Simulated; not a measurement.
**Formation energy and levels of the substitutional impurity Na_Li in Li3As (P6_3/mmc)**

Charge states of Na_Li in Li3As (P6_3/mmc), set against the band edges. Model: a cell of 72 host atoms with 1 Li taken out and 1 Na put in.

Calculated with an electronic-structure code; place-levels on LDA runs: charge-transition levels and formation energies with image-charge correction and potential alignment at the atomic sites.

**1. The starting structure**

The cell holds 72 atoms: 53 Li, 18 As and 1 Na. Its edges and angles: a = 12.773 Å, b = 12.773 Å, c = 7.598 Å, α = 90.0°, β = 90.0°, γ = 120.0°. It derives from Li3As (space group P6_3/mmc). Nearest the centre at fractional (0.556, 0.444, 0.415): Na37 at 0.00 Å, Li36 at 2.50 Å, As40 at 2.55 Å, As31 at 2.76 Å, Li57 at 2.76 Å, As63 at 2.76 Å, Li33 at 2.76 Å, Li65 at 2.76 Å.

Known beforehand: the electronic dielectric constant, (7.40, 7.40, 7.57), and the static one, (11.50, 11.50, 11.92), computed on the host (DFPT, LDA).

The cell's shortest repeat is 7.6 Å.

**2. The runs of each charge state**

Levels follow from differences of total energies between charge states, each relaxed by itself.

Each atom starts 0.08 Å or so off its site in a random direction: a symmetric start keeps its symmetry, and would miss off-centre moves and Jahn–Teller distortions. Forces are taken at one point at (¼, ¼, ¼). The cell holds 1 electron more than the neutral one, with a uniform background that keeps it neutral on the whole. The electron count is odd, so at least one spin is unpaired; this run locks the moment at 1 μB.

One state's input; the others differ in charge, spin, start and seed, and in occupations where the table says so.

File qm1_M1.relax/input.yaml:

```yaml
crystal:
  lattice:
    - [12.77308708, -8.0e-08, 0.0]
    - [-6.38654346, 11.06181793, 0.0]
    - [0.0, 0.0, 7.59847797]
  atoms:
    - { symbol: Li, position: [0.0, 0.0, 0.25] }
    - { symbol: Li, position: [0.0, 0.0, 0.75] }
[... 2 atom lines left out ...]
    - { symbol: Li, position: [0.22222222, 0.11111111, 0.41479118] }
[... 7 atom lines left out ...]
    - { symbol: Li, position: [0.22222222, 0.44444444, 0.41479118] }
[... 13 atom lines left out ...]
    - { symbol: Li, position: [0.44444444, 0.22222222, 0.58520882] }
[... 1 atom line left out ...]
    - { symbol: Li, position: [0.55555556, 0.11111111, 0.41479118] }
[... 1 atom line left out ...]
    - { symbol: As, position: [0.44444444, 0.22222222, 0.25] }
[... 1 atom line left out ...]
    - { symbol: Li, position: [0.33333333, 0.33333333, 0.25] }
    - { symbol: Li, position: [0.33333333, 0.33333333, 0.75] }
    - { symbol: Li, position: [0.44444444, 0.55555556, 0.58520882] }
    - { symbol: Li, position: [0.55555556, 0.44444444, 0.08520882] }
    - { symbol: Na, position: [0.55555556, 0.44444444, 0.41479118] }
[... 1 atom line left out ...]
    - { symbol: As, position: [0.44444444, 0.55555556, 0.25] }
    - { symbol: As, position: [0.55555556, 0.44444444, 0.75] }
[... 4 atom lines left out ...]
    - { symbol: Li, position: [0.55555556, 0.77777778, 0.41479118] }
[... 11 atom lines left out ...]
    - { symbol: Li, position: [0.66666667, 0.33333333, 0.25] }
    - { symbol: Li, position: [0.66666667, 0.33333333, 0.75] }
    - { symbol: Li, position: [0.77777778, 0.55555556, 0.58520882] }
[... 1 atom line left out ...]
    - { symbol: Li, position: [0.88888889, 0.44444444, 0.41479118] }
[... 1 atom line left out ...]
    - { symbol: As, position: [0.77777778, 0.55555556, 0.25] }
[... 1 atom line left out ...]
    - { symbol: Li, position: [0.66666667, 0.66666667, 0.25] }
    - { symbol: Li, position: [0.66666667, 0.66666667, 0.75] }
[... 5 atom lines left out ...]
    - { symbol: As, position: [0.88888889, 0.77777778, 0.75] }
  host:
    repeats: [3, 3, 1]
    atoms:
      - { symbol: Li, position: [0.0, 0.0, 0.25] }
      - { symbol: Li, position: [0.0, 0.0, 0.75] }
      # ... 6 more atoms of the perfect host
total_charge: -1
basis:
  ecutwfc: 420
  xc_grid: 2
hamiltonian:
  xc: lda
kpoints:
  mp_grid: { grid: [1, 1, 1], shift: [0.25, 0.25, 0.25] }
magnetization:
  spin_polarized: true
  initial_magnetization: 1
  spin_locking: { lock_magnetization: hard }
scf:
  occupations: { method: fixed }
  max_iter: 60
output:
  forces: true
  charged_corrections:
    epsilon: [7.4, 7.4, 7.57]
    static_epsilon: [11.5, 11.5, 11.92]
    defect_position: [0.555556, 0.444444, 0.414785]
relax:
  f_tol: 0.03
  max_steps: 80
  random_displacement: { amplitude: 0.08, seed: 7568 }
checkpoint:
  write: "../qm1_M1.relax.run"
  compress: false
  write_wavefunctions: true
  write_every: 100000
```

Run with:

```
dft run input.yaml --threads 4 --pin off --max-ram 6594MiB --backend cpu --events-out ev --progress --plain --runs-dir out
```

The relaxed structure is kept and the sampling changed to a 2×2×2 shifted mesh.

The run of this state that the levels use, under LDA:

File qm1_M1.point/input.yaml:

```yaml
crystal:
  checkpoint: "../qm1_M1.relax.run"
  host: checkpoint
total_charge: -1
basis:
  ecutwfc: 420
  xc_grid: 2
hamiltonian:
  xc: lda
kpoints:
  mp_grid: { grid: [2, 2, 2], shift: [0.5, 0.5, 0.5] }
magnetization:
  spin_polarized: true
  initial_magnetization: 1
  spin_locking: { lock_magnetization: hard }
scf:
  occupations: { method: fermi_dirac, width: 0.01 }
  max_iter: 60
output:
  forces: true
  eigenvalues: true
  charged_corrections:
    epsilon: [7.4, 7.4, 7.57]
    static_epsilon: [11.5, 11.5, 11.92]
    defect_position: [0.555556, 0.444444, 0.414785]
  eigenstates: { localisation: true }
  populations: true
  efg: {}
  band_densities: [{ bands: [v1, v1] }, { bands: [c1, c1] }]
  write_density: true
  write_potential: true
  volumetric_format: npy
checkpoint:
  write: "../qm1_M1.point.run"
  compress: false
  write_wavefunctions: false
  write_every: 100000
```

Relaxations under LDA at one point at (¼, ¼, ¼); times on 4 threads of Arm Neoverse V1, shared host:

| charge | moment (μB) | occupations | outcome | steps | largest displacement against the far atoms (Å) | time |
| --- | --- | --- | --- | --- | --- | --- |
| −1 | 1 | fixed | converged | 7 | 0.20 | 3.4 min |
| 0 | 0 | fixed | converged | 4 | 0.19 | 65 s |
| +1 | 1 | fixed | converged | 4 | 0.19 | 2.2 min |

Single points under LDA at a 2×2×2 shifted mesh; times on 4 threads of Arm Neoverse V1, shared host:

| charge | moment (μB) | occupations | outcome | time |
| --- | --- | --- | --- | --- |
| −1 | 1 | fermi-dirac | converged | 7.3 min |
| 0 | 0 | fermi-dirac | converged | 2 min |
| +1 | 1 | fermi-dirac | converged | 6.2 min |

Distances (Å) from Na37 to the nearest atoms after relaxation with LDA:

| charge | moment (μB) | 1. | 2. | 3. | 4. | 5. | 6. |
| --- | --- | --- | --- | --- | --- | --- | --- |
| −1 | 1 | Li 2.55 | As 2.64 | Li 2.84 | Li 2.84 | As 2.85 | Li 2.85 |
| 0 | 0 | Li 2.54 | As 2.64 | Li 2.84 | Li 2.84 | Li 2.84 | As 2.86 |
| +1 | 1 | Li 2.54 | As 2.64 | Li 2.83 | Li 2.83 | Li 2.84 | As 2.85 |

**3. place-levels, LDA**

A charged cell interacts with its images and the background, and its potential has another zero than the host's. place-levels removes the first by a point-charge model, screened by the static dielectric constant since the ions have relaxed around the charge, and the second by comparing potentials at atoms far from the defect.

The host is a run of the defect-free crystal in the same cutoffs, grids and k-points, so that basis and sampling errors cancel in part in the differences. The host is run in a cell of 8 atoms on a matching mesh. Its band edges are searched through the zone by a band path, so the gap is smaller than, or equal to, that on the mesh. Chemical potentials are energies per atom of Li (bcc) and Na (bcc), run with the same functional and cutoff.

File levels.point.yaml:

```yaml
host:
  run: host.point.run
states: [qm1_M1.point.run, q0.point.run, qp1_M1.point.run]
geometry_from:
  qm1_M1.point.run: qm1_M1.relax.run
  q0.point.run: q0.relax.run
  qp1_M1.point.run: qp1_M1.relax.run
  host.point.run: host.relax.run
chemical_potentials:
  Li:
    energy: -201.638948
    dataset: "<sha256 of the dataset>"
  Na:
    energy: -1466.60663
    dataset: "<sha256 of the dataset>"
```

Run with:

```
dft place-levels levels.point.yaml -- --threads 4 --pin off --max-ram 6594MiB
```

Numbers of over 12 decimals in the logs are rounded to 6 here.

The program printed:

```text
[... repeated set-up lines and file paths are left out, and long positions are rounded to six places ...]
(+1/0) 0.000 eV above the valence edge (-0.365 eV without the band-filling correction), 0.482 eV under the conduction edge
(0/-1) 0.482 eV above the valence edge (+1.388 eV without the band-filling correction), 0.000 eV under the conduction edge
formation energy of charge +1: +0.757 eV with the Fermi level at the valence edge
formation energy of charge 0: +0.757 eV with the Fermi level at the valence edge
formation energy of charge -1: +1.239 eV with the Fermi level at the valence edge
  edges by lda, gap 0.482 eV; the host is sampled to repeats of 25.55 Å
  the defect's cells are sampled to repeats of 25.55 Å, like sampling
  charge +1: -98138.5728 eV with its correction of +0.191 eV, at epsilon [11.5, 11.5, 11.92], aligned at sites: +0.0313 eV, mean over 57 atomic sites at or beyond 3.80 Å from the defect at [0.5556, 0.4444, 0.4148], with -0.000070 for the charge's moments and [...]
  states[2] (qp1_M1.point.run): levels filled in part (TS 0.007 eV): its energy is of no whole electron's
  charge 0: +0.000 eV for its dipole among its images, +0.058 omitted
  charge -1: -98128.1852 eV with its correction of +0.049 eV, at epsilon [11.5, 11.5, 11.92], aligned at sites: +0.1112 eV, mean over 57 atomic sites at or beyond 3.80 Å from the defect at [0.5556, 0.4444, 0.4148], with -0.000070 for the charge's moments and [...]
  of states[2] (qp1_M1.point.run): how wide its charge is, is not read beside other atoms or cores, and a band state would take no correction. [...]
  of states[1] (q0.point.run): the far atoms show a dipole or second moment of the defect's charge, for which the correction takes or leaves out 0.058 eV: further moments aren't read, and the relaxed atoms' own pattern can pass for one, so compare a larger [...]
  of states[0] (qm1_M1.point.run): how wide its charge is, is not read beside other atoms or cores, and a band state would take no correction. [...]
```

The job ended after 0.25 s (4 threads of Arm Neoverse V1, shared host).

Under LDA the gap is 0.48 eV, (+1/0) 0.00 (with band filling), (0/−1) 0.48 (with band filling) eV.

Levels between the charges placed, in eV above the valence top:

|  | gap (eV) | (+1/0) | (0/−1) |
| --- | --- | --- | --- |
| LDA | 0.48 | 0.00 | 0.48 |

Corrections by state:

| charge | moment (μB) | image terms and alignment (eV) | band filling (eV) | ε used | over the lowest of its charge, as the program ranks them, band filling apart (eV) |
| --- | --- | --- | --- | --- | --- |
| +1 | 1.0 | 0.191 | -0.365 | principal values (11.50, 11.50, 11.92) | 0.000 |
| 0 | 0.0 | 0.000 | - | - | 0.000 |
| −1 | 1.0 | 0.049 | -0.906 | principal values (11.50, 11.50, 11.92) | 0.000 |

From the program's caveats on the states, each cut to its opening words:

- charge +1 (1 μB), −1 (1 μB): how wide its charge is, is not read beside other atoms or cores, and a band state would take no correction
- charge +1 (1 μB): a band-filling correction moves a carrier to the host's band edge, which changes its energy by -0.365 eV
- charge +1 (1 μB): its alignment with the host at atomic sites is doubtful: the mean over the far sites moves by +0.0827 eV from their farther parts to their nearer, more than [...]
- charge +1 (1 μB): its moments are held at its close (magnetization.spin_locking), by a field of 0.075 eV a Bohr magneton, and its energy and levels are of the state that this [...]
- charge 0: the far atoms show a dipole or second moment of the defect's charge, for which the correction takes or leaves out 0.058 eV: further moments aren't read, and [...]
- charge −1 (1 μB): a band-filling correction moves a carrier to the host's band edge, which changes its energy by -0.906 eV
- charge −1 (1 μB): the host's ions (past the first shell or, of a walk that freed a part, those that it held) aren't shown at rest: they stand up to 0.141 Å off their sites, 0.43 [...]
- charge −1 (1 μB): its sublattices stand up to 0.0283 Å off the host's, which by the two runs' forces adds about +0.02 eV to its energy against the host's, and moves the band [...]
- charge −1 (1 μB): its displacements don't fall off away from the defect: farther atoms stand 0.039 Å off the host's places

The host's formation energy from the elements is -0.770 eV per atom; it sets how far the chemical potentials can move.

Formation energies (eV), As-rich (Δμ(As) = 0.00 eV, Δμ(Li) = -1.03 eV, Δμ(Na) = 0.00 eV):

| charge | Fermi level at the valence top | at the conduction bottom |
| --- | --- | --- |
| +1 | -0.27 | 0.21 |
| 0 | -0.27 | -0.27 |
| −1 | 0.21 | -0.27 |

Formation energies (eV), Li-rich (Δμ(Li) = 0.00 eV, Δμ(As) = -3.08 eV, Δμ(Na) = 0.00 eV):

| charge | Fermi level at the valence top | at the conduction bottom |
| --- | --- | --- |
| +1 | 0.76 | 1.24 |
| 0 | 0.76 | 0.76 |
| −1 | 1.24 | 0.76 |

**4. Effect of the sampling**

The relaxations' own energies give the levels at their sampling, for comparison.

File levels.relax_mesh.yaml:

```yaml
host:
  run: host.relax.run
states: [qm1_M1.relax.run, q0.relax.run, qp1_M1.relax.run]
chemical_potentials:
  Li:
    energy: -201.638948
    dataset: "<sha256 of the dataset>"
  Na:
    energy: -1466.60663
    dataset: "<sha256 of the dataset>"
```

Run with:

```
dft place-levels levels.relax_mesh.yaml -- --threads 4 --pin off --max-ram 6594MiB
```

The program printed:

```text
(+1/0) 0.006 eV beneath the valence edge (-0.475 eV without the band-filling correction), in the valence band
[...]
formation energy of charge +1: +0.763 eV with the Fermi level at the valence edge
formation energy of charge 0: +0.757 eV with the Fermi level at the valence edge
formation energy of charge -1: +1.298 eV with the Fermi level at the valence edge
  edges by lda, gap 0.493 eV; the host is sampled to repeats of 14.86 Å
[... the lines on each state left out ...]
```

Elapsed: 0.14 s, on 4 threads.

Levels between neighbouring charges, in eV above the valence top:

|  | gap (eV) | (+1/0) | (0/−1) |
| --- | --- | --- | --- |
| one point at (¼, ¼, ¼) | 0.49 | -0.01 | 0.54 |
| a 2×2×2 shifted mesh | 0.48 | 0.00 | 0.48 |

Going from one point at (¼, ¼, ¼) to a 2×2×2 shifted mesh moves formation energies against the elements by up to 0.06 eV; band-filling terms, which differ between samplings, are in these energies.

**5. Levels against the band edges, PBEsol**

PBEsol on the same structure is run to see how far the result rests on the functional, though not on the errors that semilocal functionals share; the sampling changes too, to one point at (¼, ¼, ¼), so differences hold both changes.

File qm1_M1.pbesol/input.yaml:

```yaml
crystal:
  checkpoint: "../qm1_M1.relax.run"
  host: checkpoint
total_charge: -1
basis:
  ecutwfc: 420
  xc_grid: 2
hamiltonian:
  xc: pbesol
kpoints:
  mp_grid: { grid: [1, 1, 1], shift: [0.25, 0.25, 0.25] }
magnetization:
  spin_polarized: true
  initial_magnetization: 1
  spin_locking: { lock_magnetization: hard }
scf:
  occupations: { method: fermi_dirac, width: 0.01 }
  max_iter: 60
output:
  forces: true
  eigenvalues: true
  charged_corrections:
    epsilon: [7.4, 7.4, 7.57]
    static_epsilon: [11.5, 11.5, 11.92]
    defect_position: [0.555556, 0.444444, 0.414785]
checkpoint:
  read: "../qm1_M1.relax.run"
  write: "../qm1_M1.pbesol.run"
  compress: false
  write_wavefunctions: false
  write_every: 100000
```

Run time: 48 s. Hardware: 4 threads; peak memory 3.3 GiB; 3.1 min of CPU time.

File levels.pbesol.yaml:

```yaml
host:
  run: host.pbesol.run
states: [qm1_M1.pbesol.run, q0.pbesol.run, qp1_M1.pbesol.run]
geometry_from:
  qm1_M1.pbesol.run: qm1_M1.relax.run
  q0.pbesol.run: q0.relax.run
  qp1_M1.pbesol.run: qp1_M1.relax.run
  host.pbesol.run: host.relax.run
chemical_potentials:
  Li:
    energy: -202.99658
    dataset: "<sha256 of the dataset>"
  Na:
    energy: -1475.868162
    dataset: "<sha256 of the dataset>"
```

Run with:

```
dft place-levels levels.pbesol.yaml -- --threads 4 --pin off --max-ram 6594MiB
```

The program printed:

```text
[...]
formation energy of charge +1: +0.889 eV with the Fermi level at the valence edge
formation energy of charge 0: +0.880 eV with the Fermi level at the valence edge
formation energy of charge -1: +1.422 eV with the Fermi level at the valence edge
  edges by pbesol, gap 0.482 eV; the host is sampled to repeats of 14.86 Å
[... the lines on each state left out ...]
```

It took 0.23 s on 4 threads.

Under PBEsol the gap is 0.48 eV, (+1/0) -0.01 (outside the gap) (with band filling), (0/−1) 0.54 (outside the gap) (with band filling) eV.

**6. Side by side**

Levels between neighbouring charges, in eV above each run's own valence top:

|  | gap (eV) | (+1/0) | (0/−1) | CPU time a state at this stage (restarts are quicker than cold starts) |
| --- | --- | --- | --- | --- |
| LDA, 2×2×2 shifted mesh | 0.48 | 0.00 | 0.48 | 20 min |
| PBEsol on LDA structures, (¼, ¼, ¼) | 0.48 | -0.01 | 0.54 | 2.6 min |

**7. What came out**

| Property | Result |
| --- | --- |
| gap of the host | 0.48 eV (LDA) |
| level (plus 1/0) | 0.00 eV above the valence top (-0.37 eV above the valence top without the band-filling term) |
| level (0/minus 1) | 0.48 eV above the valence top, at the conduction bottom (1.39 eV above the valence top without the band-filling term) |
| lowest of the charges placed, just above the valence top (0.02 eV) | 0 |
| lowest of the charges placed, just below the conduction bottom (0.02 eV) | 0 |
| lowest formation energy at mid-gap of the charges run, As-rich | -0.27 eV |
| lowest formation energy at mid-gap of the charges run, Li-rich | 0.76 eV |

In words: Of the charges placed (−1, 0 and +1), 0 is the lowest from 0.02 eV above the valence top to 0.02 eV below the conduction bottom, a gap of 0.48 eV. States placed: +1 at 1 μB; 0 at 0 μB; −1 at 1 μB. Other spin states or structures, where not listed, weren't placed. The program finds carriers beyond a band edge of the host and adds a band-filling term at charge −1 (-0.91 eV) and +1 (-0.37 eV); steps to such a charge show no bound level, and a defect level inside a band would be read the same way. Na is taken at its element; compounds, which aren't counted here, bound the chemical potentials and would shift these formation energies. The lowest formation energy (As-rich) is negative across the gap, so the defect would form by itself: these chemical potentials lie beyond what competing compounds allow, or the host is unstable against it. Going from one point at (¼, ¼, ¼) to a 2×2×2 shifted mesh moves formation energies against the elements by up to 0.06 eV; band-filling terms, which differ between samplings, are in these energies. The program doubts the alignment of potentials for at least one state, a sign that the cell is small. Limits: the images are only 7.6 Å apart; LDA makes the gap too small and tends to spread out bound carriers; force components of up to 0.12 eV/Å remain in a run at the final settings.

[Logs are printed without paths, hosts, clocks, repeated set-up lines and the standing remarks that a program may print on its own settings, such as how far it seeks lower states.]

[Hosts, paths, dates, database ids (printed as entryN), source tags and the programs' standing remarks are cut or masked in the printed files.]

[Where a table of states has a column of steps, it counts the stored structures, which are thinned; the runs took as many ionic steps or more.]

[A defect's name tells the site on which it was built; relaxed atoms can leave that site.]

[For some hosts the program warned that the k-mesh of the response run may be too coarse for force constants and the static dielectric constant; such warnings are not shown here.]
